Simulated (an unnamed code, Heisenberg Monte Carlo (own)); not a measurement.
# FeBiO3: the spin model worked by hand

Task: from a short table of exchange couplings for FeBiO3, derive the molecular field and what follows from it.

Main program and level: unnamed code; PBEsol with U = 4.5 eV on Fe d; plane-wave spin-polarised DFT, collinear, default PAW files, exchange couplings from one run's states.

The experiments to compare with:

“On the room temperature multiferroic BiFeO3: Magnetic, dielectric and thermal properties” (2009, arxiv:0910.0385) reports for BiFeO3, rhombohedrally distorted perovskite, by SQUID dc magnetisation (large flux-grown single crystal): ordering temperature (Neel temperature, midpoint of susceptibility step) about 635 K [midpoint of a step-like susceptibility anomaly, taken as estimate of the Néel temperature].

In doubt: warnings of the run leave room for a lower electronic state (unnamed code), so energies may not be the lowest and differences between runs may mislead; couplings from runs with rigid moments are approximate, which bears on exchange couplings and what follows from them.

### 1. The starting structure

It takes space group R3c (No. 161, trigonal). The conventional cell has a = 5.588 Å, b = 5.588 Å, c = 13.867 Å, α = 90.00°, β = 90.00°, γ = 120.00°. Nearest to Fe lie 6 O at 1.94 to 2.12 Å. Bi has 6 O at 2.31 to 2.52 Å nearest. O has 2 Fe at 1.94 to 2.12 Å and 2 Bi at 2.31 to 2.52 Å nearest. Farther neighbours and most contacts between anions are not listed.

### 2. The couplings

File input.yaml:

```yaml
crystal:
  lattice:
    - [2.7938, 1.6130011821, 4.6223333333]
    - [-2.7938, 1.6130011821, 4.6223333333]
    - [0.0, -3.2260023641, 4.6223333333]
  atoms:
    - { symbol: Fe, position: [0.2212, 0.2212, 0.2212], spin: 3.8 }
    - { symbol: Fe, position: [0.7212, 0.7212, 0.7212], spin: -3.8 }
    - { symbol: Bi, position: [0.0, 0.0, 0.0] }
    - { symbol: Bi, position: [0.5, 0.5, 0.5] }
    - { symbol: O, position: [0.3973, 0.5233, 0.9423] }
    - { symbol: O, position: [0.9423, 0.3973, 0.5233] }
    - { symbol: O, position: [0.5233, 0.9423, 0.3973] }
    - { symbol: O, position: [0.4423, 0.0233, 0.8973] }
    - { symbol: O, position: [0.0233, 0.8973, 0.4423] }
    - { symbol: O, position: [0.8973, 0.4423, 0.0233] }
magnetization:
  spin_polarized: true
kpoints:
  mp_grid: { grid: [8, 8, 8] }
  band_path:
    path:
      - [0.0, 0.0, 0.0]
      - [-0.5, -0.5, -0.5]
      - [-0.2478478898, -0.7521521102, -0.5]
      - [0.2478478898, -0.5, -0.2478478898]
      - [0.0, -0.5, 0.0]
      - [0.0, 0.0, 0.0]
      - [0.3739239449, -0.3739239449, 0.0]
    npoints: 11
hamiltonian:
  xc: pbesol
  hubbard:
    sites: [{ species: Fe, l: d, u_eff: 4.5, starting_ns: occupation_matrices }]
    projectors: ortho-atomic
scf:
  occupations: { method: fermi_dirac, width: 0.05 }
  lower_state_search: "off"
output:
  write_bands: true
  eigenstates:
    nscf_kmesh: { grid: [8, 8, 8] }
    top_band: c73
    exchange_couplings: { magnetic: [{ species: Fe }] }
checkpoint:
  read: ground.run
```

Launch:

```sh
$ dft run input.yaml --threads 4 --pin off --max-ram 15360MiB --backend cpu --events-out ev --progress --plain --runs-dir out
```

Numbers of over 12 decimals in the logs are rounded to 6 here.

The program printed:

```text
[...]
k-point 1 ↑: bands = [... 45 lower, 9.9495, 10.1557, 10.2491, 10.4063, 13.2828, 13.3029, 13.3408, 14.3270, ... 11 higher]
  k-point 2 ↑: bands = [... 45 lower, 9.9431, 10.2666, 10.3634, 10.5479, 13.2736, 13.3297, 13.4178, 14.1554, ... 11 higher]
  k-point 89 ↓: bands = [... 45 lower, 10.2364, 10.5976, 10.5976, 10.6040, 13.1011, 13.3847, 13.3847, 14.0449, ... 11 higher]
Occupation matrices written to <dir>
[key lines of the parts left out:]
SCF converged after 15 iterations
Magnetization: 0.0000 μB (49.0000 up, 49.0000 down)
Free energy (F): -36740.102853 eV
Fermi energy:    11.955428 eV
```

Elapsed: 37 min, on 4 threads of Arm Neoverse V1, shared host; peak memory 3.6 GiB.

This run about the antiferromagnetic state, at constrained moments, gave the couplings below. The convention is E = −Σ J_ij e_i·e_j over ordered pairs of unit vectors, so every pair counts twice and J > 0 favours parallel moments. The Fe atoms that carry the moments see the same couplings, so one of them stands for all; s is +1 for neighbours whose moment is parallel in this state and −1 for opposed ones.

| distance (Å) | neighbours z | s | J (meV) |
| --- | --- | --- | --- |
| 3.97 | 6 | -1 | -17.1 |
| 5.59 | 6 | +1 | -0.446 |
| 5.64 | 6 | +1 | 0.143 |

Shells beyond 5.64 Å are left out: from this cut on the running sum stays, over the next shells, within 2.5 % of the sum out to 11.9 Å, so closeness to the program's value is partly built in; the exercise shows the formula.

### 3. The molecular field

In mean field each spin sees h = 2 J₀ m along its own direction, with J₀ = Σ z s J (the 2 comes from counting each pair twice). For classical unit spins m = coth x − 1/x with x = h/k_BT, which is x/3 for small x, so order sets in at k_BT = 2 J₀/3.

| distance (Å) | z × s × J | term (meV) | running J₀ (meV) | 2 J₀/3k_B (K) |
| --- | --- | --- | --- | --- |
| 3.97 | 6 × (-1) × (-17.1) | 103 | 103 | 794 |
| 5.59 | 6 × (+1) × (-0.446) | -2.68 | 99.9 | 773 |
| 5.64 | 6 × (+1) × (0.143) | 0.858 | 101 | 780 |

With k_B = 0.08617 meV/K: T = 2 × 100.8 / (3 × 0.08617) = 780 K. The program, summing all shells, gives 799 K.

### 4. Energies of other orders

The energy of a collinear order is −Σ z s J a spin, with the signs s of that order. Summed by program over every pair out to 11.9 Å, against the free energies of self-consistent runs at a smearing of 0.05 eV (meV a magnetic atom, above «antiferro +−»; q in fractions of the reciprocal vectors of the smallest cell):

| typed order | from the couplings | self-consistent | largest moment (μB) |
| --- | --- | --- | --- |
| antiferro q=(0,1/2,1/2) +−+− | 66.2 | 75.4 | 3.80 |
| antiferro q=(0,0,1/2) +−+− | 104 | 117 | 3.82 |
| antiferro q=(1/2,1/2,1/2) +−+− | 109 | 120 | 3.82 |
| ferro ++ | 206 | 270 | 3.88 |

### 5. Outcome

```json
{"J₀ from the table": "101 meV", "mean-field temperature by hand": "780 K", "mean-field temperature of the program": "799 K"}
```

What this shows: The table gives J₀ = 101 meV and a mean-field temperature of 780 K, 2.4 % from the program's value. Summed by distance, the neighbours at 3.97 Å support the order most, with 103 meV. The couplings miss the energies of the other orders by up to 24 %; leaving out the last 1 Å of pairs moves the sums by up to 0.0443 meV. Fluctuations lower the estimate: 535 K by Tyablikov, 550 K by Monte Carlo (own code), smoothed heat-capacity peak and 603 K by its susceptibility peak, against 799 K in mean field.

**Limits.** The temperatures are classical; the common factor (S+1)/S = 1.4 would raise each of them, so which level comes nearest to experiment can rest on a cancellation. On simple test lattices, Monte Carlo cells of this size put the heat-capacity peak about 5 % under the transition. Couplings at another state differ pair by pair by 15 % of their summed size (both at rigid moments); this tests the other formula, not the couplings tabled. In sibling runs with other settings (the kind of rotation, the Hubbard U, the functional and Hund's J; 6 of 6 at rigid moments) the mean-field temperature, where this order stays the lowest by its couplings, runs from 815 to 1151 K. This exercise is set only for crystals whose listed pairs give the program's mean-field value within 4 %, so that agreement is no test of the method. Temperatures are for classical spins of fixed length. The cell is a database entry; whether it is the phase that this substance takes at low temperature was not checked, so the results belong to this structure alone. Left out of this account: 1 Monte Carlo run that failed a check (kept pairs that miss the full mean field or do not join the spins in all directions, a cold end out of equilibrium, or a doubtful anisotropy). The program's own search for lower states was off in the run that this rests on.

Computed beside measured:

| quantity | measured | mean field, by hand | Tyablikov | Monte Carlo (own code), smoothed heat-capacity peak | its susceptibility peak |
| --- | --- | --- | --- | --- | --- |
| ordering temperature (K) | 635 | 780 (+22.8 %) | 535 (-15.8 %) | 550 (-13.3 %) | 603 (-5.0 %) |

Measured values from arxiv:0910.0385 (2009).

**Verdict.** For the ordering temperature, of the levels listed nearest comes its susceptibility peak (-5.0 %) and farthest mean field, by hand (+22.8 %). No cell relaxation is part of this session.

[Logs and program files are shortened in this print: banners, set-up blocks, solver, clock and traceback lines can be left out without a mark of their own.]

[Logs are printed without paths, hosts, clocks, repeated set-up lines and the standing remarks that a program may print on its own settings, such as how far it seeks lower states.]

[Hosts, paths, dates, database ids (printed as entryN), source tags and the programs' standing remarks are cut or masked in the printed files.]

[Where a cell is said to come from a database of computed structures, the database is the Materials Project.]
